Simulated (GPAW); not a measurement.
RbH (Fm-3m), treated twice.

The database entry behind the starting cell differs from later determinations by our own check (0.1 to 0.3 % short, probably kX units), so it need not match the best structure at ambient conditions.

Symmetry: Fm-3m, No. 225, cubic system. Conventional cell: a = 6.037 Å, b = 6.037 Å, c = 6.037 Å, α = 90.00°, β = 90.00°, γ = 90.00°. Nearest to Rb lie 6 H at 3.02 Å. Nearest to H lie 6 Rb at 3.02 Å. Farther neighbours are not listed.

```cif
data_structure
_symmetry_space_group_name_H-M 'P 1'
_symmetry_Int_Tables_number 1
_cell_length_a 4.2688
_cell_length_b 4.2688
_cell_length_c 4.2688
_cell_angle_alpha 60.000
_cell_angle_beta 60.000
_cell_angle_gamma 60.000
_cell_volume 55.01
loop_
_atom_site_label
_atom_site_type_symbol
_atom_site_fract_x
_atom_site_fract_y
_atom_site_fract_z
_atom_site_occupancy
Rb1 Rb 0.00000 0.00000 0.00000 1
H2 H 0.50000 0.50000 0.50000 1
```

The cell and positions come from the Crystallography Open Database and are kept as given unless a step says otherwise.

The first (GPAW, G0W0 on LDA, PAW, 4×4×4 mesh, 229 bands, screening to 150 eV, Godby-Needs plasmon pole) moved the gap on the mesh from 2.54 eV to 5.15 eV.

**Question.** What gap does the second give (GPAW, one-shot HSE06 on LDA, PAW, 4×4×4 mesh, static)?

4.02 eV, that is −1.14 eV from the first. A hybrid holds a fixed share of exchange, and no screening is computed.

Wall times in the study that this comes from, which may hold more runs than are used here (GPAW, RbH, 2 atoms, cutoff 600 eV), all on 4 MPI ranks of Arm Neoverse V2, shared host:

| run | level | k-mesh | bands | screening cutoff | frequencies | wall time |
| --- | --- | --- | --- | --- | --- | --- |
| SCF | LDA | 8×8×8 | – | – | – | 4.6 s |
| states at fixed density | LDA | 4×4×4 | 503 | – | – | 14 s |
| G0W0 | LDA | 4×4×4 | 229 | 150 eV | plasmon pole | 63 s |
| hybrid levels | HSE06 on LDA | 4×4×4 | – | – | – | 2.6 s |

Each time is that of one step. Some steps read the files of earlier runs, which need not all be listed here.

[Paths, hosts, dates, memory and timing lines, banners, echoed tables and standing remarks are left out of the program output.]

[Logs are printed without paths, hosts, clocks, repeated set-up lines and the standing remarks that a program may print on its own settings, such as how far it seeks lower states.]

[Runs of the session that timed out or met a known fault of the program may be left out.]

[Hosts, paths, dates, database ids (printed as entryN), source tags and the programs' standing remarks are cut or masked in the printed files.]
